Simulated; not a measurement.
## What other settings do to the phonons of CmAs (Fm-3m)

Aim: a phonon run on CmAs (Fm-3m) at the usual settings, then tests of other inputs against it.

Main program and level: unnamed code; DFT PBEsol, scalar-relativistic, plane waves, PAW.

Most raw output is cut from this account.

In doubt: an open 5f shell, unless half filled, can sit in one of many states, so energies may not be the lowest and differences between runs may mislead.

## (1) The structure

Symmetry: Fm-3m, No. 225, cubic system. The conventional cell has a = 5.901 Å, b = 5.901 Å, c = 5.901 Å, α = 90.00°, β = 90.00°, γ = 90.00°. Cm has 6 As at 2.95 Å nearest. Nearest to As lie 6 Cm at 2.95 Å. Farther neighbours are not listed.

## (2) Zone-centre response

The zone centre comes first: it holds the modes that light can see, as far as symmetry allows. No field response is asked, since the mesh shows no gap.

input.yaml

```yaml
crystal:
  lattice:
    - [0.0, 2.9505, 2.9505]
    - [2.9505, 0.0, 2.9505]
    - [2.9505, 2.9505, 0.0]
  atoms:
    - { symbol: Cm, position: [0.5, 0.5, 0.5], spin: 7.36 }
    - { symbol: As, position: [0.0, 0.0, 0.0] }
kpoints:
  mp_grid: { grid: [12, 12, 12] }
hamiltonian:
  xc: pbesol
scf:
  occupations: { method: gaussian, width: 0.15 }
output:
  eigenvalues: true
  populations: true
magnetization:
  spin_polarized: true
phonons:
  method: dfpt
```

Started as:

```sh
$ dft run input.yaml --threads 4 --pin off --max-ram 16384MiB --backend cpu --events-out ev --progress --plain --runs-dir out
```

Wall time 29 s (4 threads of Arm Neoverse V2, shared host); peak memory 1.3 GiB.

Numbers from this step:

```
magnetization                                           : 6.959 μB
absolute magnetization                                  : 7.128 μB
site moments                                            : 6.689, -0.08063 μB
volume per atom                                         : 25.69 Å³
gap on the k-mesh                                       : 0 eV
sum-rule residual before enforcement                    : 1.22e-4 eV/Å²
point group                                             : m-3m
highest optical mode at the zone centre (no LO-TO term) : 141.7 cm⁻¹
lowest optical zone-centre mode                         : 141.7 cm⁻¹
```

Patterns of degenerate modes are one choice out of their space. The modes at Γ (shares of kinetic energy by element, %):

```tsv
mode	frequency (cm⁻¹)	symmetry	Cm %	As %
1	0.0	acoustic	77	23
2	0.0	acoustic	77	23
3	0.0	acoustic	77	23
4	141.7	T1u	23	77
5	141.7	T1u	23	77
6	141.7	T1u	23	77
```

Displacements in mode 6 (141.7 cm⁻¹), the largest set to 1:
```
Cm1  0.00  0.00 -0.30
As2  0.00  0.00  1.00
```

Before it was imposed, the acoustic sum rule was missed by 1.2e-4 eV/Å². Small misses are needed for a sound result but don't prove that mesh and cutoff are converged. The lowest optical mode is real, 142 cm⁻¹.

## (3) The dispersion

Stability and thermal properties need the whole zone. Linear response on a 4×4×4 q mesh gives force constants as far as a supercell of that size would.

input.yaml: that of step 2 with these lines changed.

```diff
@@ -21 +21,8 @@
   method: dfpt
+  qmesh: [4, 4, 4]
+  temperatures: { t_max: 400, t_step: 50 }
+  qpath:
+    path:
+      - [[0.0, 0.0, 0.0], [0.5, 0.0, 0.5], [0.625, 0.25, 0.625]]
+      - [[0.375, 0.375, 0.75], [0.0, 0.0, 0.0], [0.5, 0.5, 0.5], [0.5, 0.25, 0.75], [0.5, 0.0, 0.5]]
+    npoints: 10
```

Run time: 15 min. Hardware: 4 threads; peak memory 7.8 GiB.

This step gave:

* sum-rule residual before enforcement: 2.44e-5 eV/Å²
* lowest frequency on the path: 0 cm⁻¹
* highest frequency on the path or at a solved wavevector: 174.2 cm⁻¹
* mean frequency: 113.2 cm⁻¹
* Debye temperature (second moment): 224 K
* logarithmic mean frequency: 104.1 cm⁻¹
* lowest mode on the q mesh (acoustic modes at Γ apart): 42.11 cm⁻¹
* zero-point energy per atom: 21.06 meV
* heat capacity at 300 K: 24.26 J/(mol atoms K)
* vibrational entropy at 300 K: 42.60 J/(mol atoms K)
* edges of the widest gap between branches, on path and mesh: 117.3, 141.6 cm⁻¹

Frequencies (cm⁻¹) solved at each irreducible wavevector; negative means imaginary. Frequencies by wavevector, by row:

```tsv
q in reciprocal lattice units	star	mode 1	mode 2	mode 3	mode 4	mode 5	mode 6
0 0 0	1	0	0	0	141.7	141.7	141.7
0 0 0.25	8	52.4	52.4	74.6	143.5	143.5	170.3
0 0 -0.5	4	74	74	117.3	144.8	144.8	169.3
0 0.25 0.25	6	42.1	42.1	86	146.4	146.4	160.7
0 0.25 -0.5	24	69	75.4	94	144.8	151.7	162.9
0 0.25 -0.25	12	58.5	74.3	102.7	145.7	154.1	164.9
0 -0.5 -0.5	3	60.7	60.7	78.5	144.7	144.7	156.5
0.25 -0.5 -0.25	6	71.2	71.2	91.8	154.6	154.6	155.3
```

Symmetry leaves 8 wavevectors to solve. The lowest mode among them, the acoustic zeros apart, lies at q = (0, 0.25, 0.25) and is real, 42.1 cm⁻¹.

## (4) Test: SCF threshold 1e-05 eV

The change under test: SCF threshold 1e-05 eV. Left out, the threshold of a response run is 1e-10 eV or tighter, since second derivatives need a tighter ground state than energies do; the typed value is looser. Against the base run the input also has a 2×2×2 q mesh and a cap on SCF iterations.

input.yaml: that of step 3 with these lines changed.

```diff
@@ -14,2 +14,4 @@
   occupations: { method: gaussian, width: 0.15 }
+  max_iter: 50
+  convergence: { dr2_threshold: 1.0e-05 }
 output:
@@ -21,3 +23,3 @@
   method: dfpt
-  qmesh: [4, 4, 4]
+  qmesh: [2, 2, 2]
   temperatures: { t_max: 400, t_step: 50 }
```

Wall time 2.3 min (4 threads); peak memory 3.1 GiB; 9.1 min of CPU time.

This step gave:

* site moments: 6.689, -0.08061 μB
* sum-rule residual before enforcement: 0.05047 eV/Å²
* highest frequency on the path or at a solved wavevector: 169.3 cm⁻¹
* mean frequency: 112.3 cm⁻¹
* Debye temperature (second moment): 221 K
* logarithmic mean frequency: 104.3 cm⁻¹
* lowest mode on the q mesh (acoustic modes at Γ apart): 60.72 cm⁻¹
* zero-point energy per atom: 20.88 meV
* heat capacity at 300 K: 24.28 J/(mol atoms K)
* vibrational entropy at 300 K: 42.55 J/(mol atoms K)
* edges of the widest gap between branches, on path and mesh: 117.3, 138.8 cm⁻¹

Frequencies (cm⁻¹) solved at each irreducible wavevector; negative means imaginary. Frequencies by wavevector, by row:

```tsv
q in reciprocal lattice units	star	mode 1	mode 2	mode 3	mode 4	mode 5	mode 6
0 0 0	1	0	0	0	141.7	141.7	141.7
0 0 -0.5	4	74	74	117.3	144.8	144.8	169.3
0 -0.5 -0.5	3	60.7	60.7	78.5	144.7	144.7	156.5
```

Patterns of degenerate modes are one choice out of their space. The modes at Γ (shares of kinetic energy by element, %):

```tsv
mode	frequency (cm⁻¹)	symmetry	Cm %	As %
1	0.0	acoustic	77	23
2	0.0	acoustic	77	23
3	0.0	acoustic	77	23
4	141.7	T1u	23	77
5	141.7	T1u	23	77
6	141.7	T1u	23	77
```

With SCF threshold 1e-05 eV the modes at Γ move by less than 0.1 cm⁻¹.

## (5) Test: listed wavevectors

The change under test: listed wavevectors. Wavevectors can be solved one by one, with no interpolation.

input.yaml, the sections that differ from step 4:

```yaml
scf:
  occupations: { method: gaussian, width: 0.15 }
phonons:
  method: dfpt
  qpoints: [[0.5, 0, 0], [0.5, 0.5, 0], [0.25, 0, 0]]
# crystal, kpoints, hamiltonian, output, magnetization: as in step 4
```

Elapsed: 3.8 min, on 4 threads; peak memory 5.4 GiB; 15 min of CPU time.

Numbers from this step:

- site moments: 6.689, -0.08063 μB
- sum-rule residual before enforcement: 2.44e-5 eV/Å²

Frequencies (cm⁻¹) solved at each listed wavevector; negative means imaginary. Points related by symmetry give equal rows. Frequencies by wavevector, by row:

```tsv
q in reciprocal lattice units	mode 1	mode 2	mode 3	mode 4	mode 5	mode 6
0.5 0 0	74	74	117.3	144.8	144.8	169.3
0.5 0.5 0	60.7	60.7	78.5	144.7	144.7	156.5
0.25 0 0	52.4	52.4	74.6	143.5	143.5	170.3
```

Patterns of degenerate modes are one choice out of their space. Modes at Γ, with each element's share of the kinetic energy:

```tsv
mode	frequency (cm⁻¹)	symmetry	Cm %	As %
1	0.0	acoustic	77	23
2	0.0	acoustic	77	23
3	0.0	acoustic	77	23
4	141.7	T1u	23	77
5	141.7	T1u	23	77
6	141.7	T1u	23	77
```

Solved one by one, the lowest modes are 74.0 cm⁻¹ at q = (0.5, 0, 0), 60.7 cm⁻¹ at q = (0.5, 0.5, 0) and 52.4 cm⁻¹ at q = (0.25, 0, 0).

## (6) Test: a typed displacement of 0.08 Å

The change under test: a typed displacement of 0.08 Å. A short step drowns in force noise and a long one picks up anharmonic terms. Against the base run the input also has finite displacements, to which this key belongs, in place of linear response, in a 2×2×2 supercell.

input.yaml, the sections that differ from step 5:

```yaml
output:
  eigenvalues: true
phonons:
  method: fd
  supercell: [2, 2, 2]
  temperatures: { t_max: 400, t_step: 50 }
  qpath:
    path:
      - [[0.0, 0.0, 0.0], [0.5, 0.0, 0.5], [0.625, 0.25, 0.625]]
      - [[0.375, 0.375, 0.75], [0.0, 0.0, 0.0], [0.5, 0.5, 0.5], [0.5, 0.25, 0.75], [0.5, 0.0, 0.5]]
    npoints: 10
  amplitude: 0.08
# crystal, kpoints, hamiltonian, scf, magnetization: as in step 5
```

Wall time 8.5 min (4 threads); peak memory 4.5 GiB.

The run was cut off at the time limit after its SCF cycle had converged; no result of it is taken.

The program's message: “Warning: RAYON”

## (7) Summary of results

* highest optical mode at the zone centre (no LO-TO term), base: 142 cm⁻¹
* lowest optical zone-centre mode, base: 142 cm⁻¹
* highest optical mode at the zone centre (no LO-TO term), SCF threshold 1e-05 eV: 142 cm⁻¹
* lowest optical zone-centre mode, SCF threshold 1e-05 eV: 142 cm⁻¹
* highest optical mode at the zone centre (no LO-TO term), listed wavevectors: 142 cm⁻¹
* lowest optical zone-centre mode, listed wavevectors: 142 cm⁻¹

What this shows: With SCF threshold 1e-05 eV the modes at Γ move by less than 0.1 cm⁻¹. Solved one by one, the lowest modes are 74.0 cm⁻¹ at q = (0.5, 0, 0), 60.7 cm⁻¹ at q = (0.5, 0.5, 0) and 52.4 cm⁻¹ at q = (0.25, 0, 0). With a typed displacement of 0.08 Å the run was stopped at its time limit after 510 s, which says nothing on the setting. The ferromagnetic order comes from parallel starting moments and need not be the ground state. The volume was held at that of the database entry and not relaxed, so the modes belong to a cell under -2.86 GPa at this level. The magnetic start carried on was not the lowest tried: another (antiferromagnetic, q = (0.5, 0.5, 0)) ended 0.5 meV/atom lower in single points. With no gap, or one that is small against the smearing, the frequencies hang on the k mesh and the smearing, most of all near Kohn anomalies. Spin-orbit coupling is left out, which can matter for the heavy elements here. These are harmonic frequencies at zero temperature: anharmonic shifts, linewidths and thermal expansion are left out.

[Logs are printed without paths, hosts, clocks, repeated set-up lines and the standing remarks that a program may print on its own settings, such as how far it seeks lower states.]

[Hosts, paths, dates, database ids (printed as entryN), source tags and the programs' standing remarks are cut or masked in the printed files.]
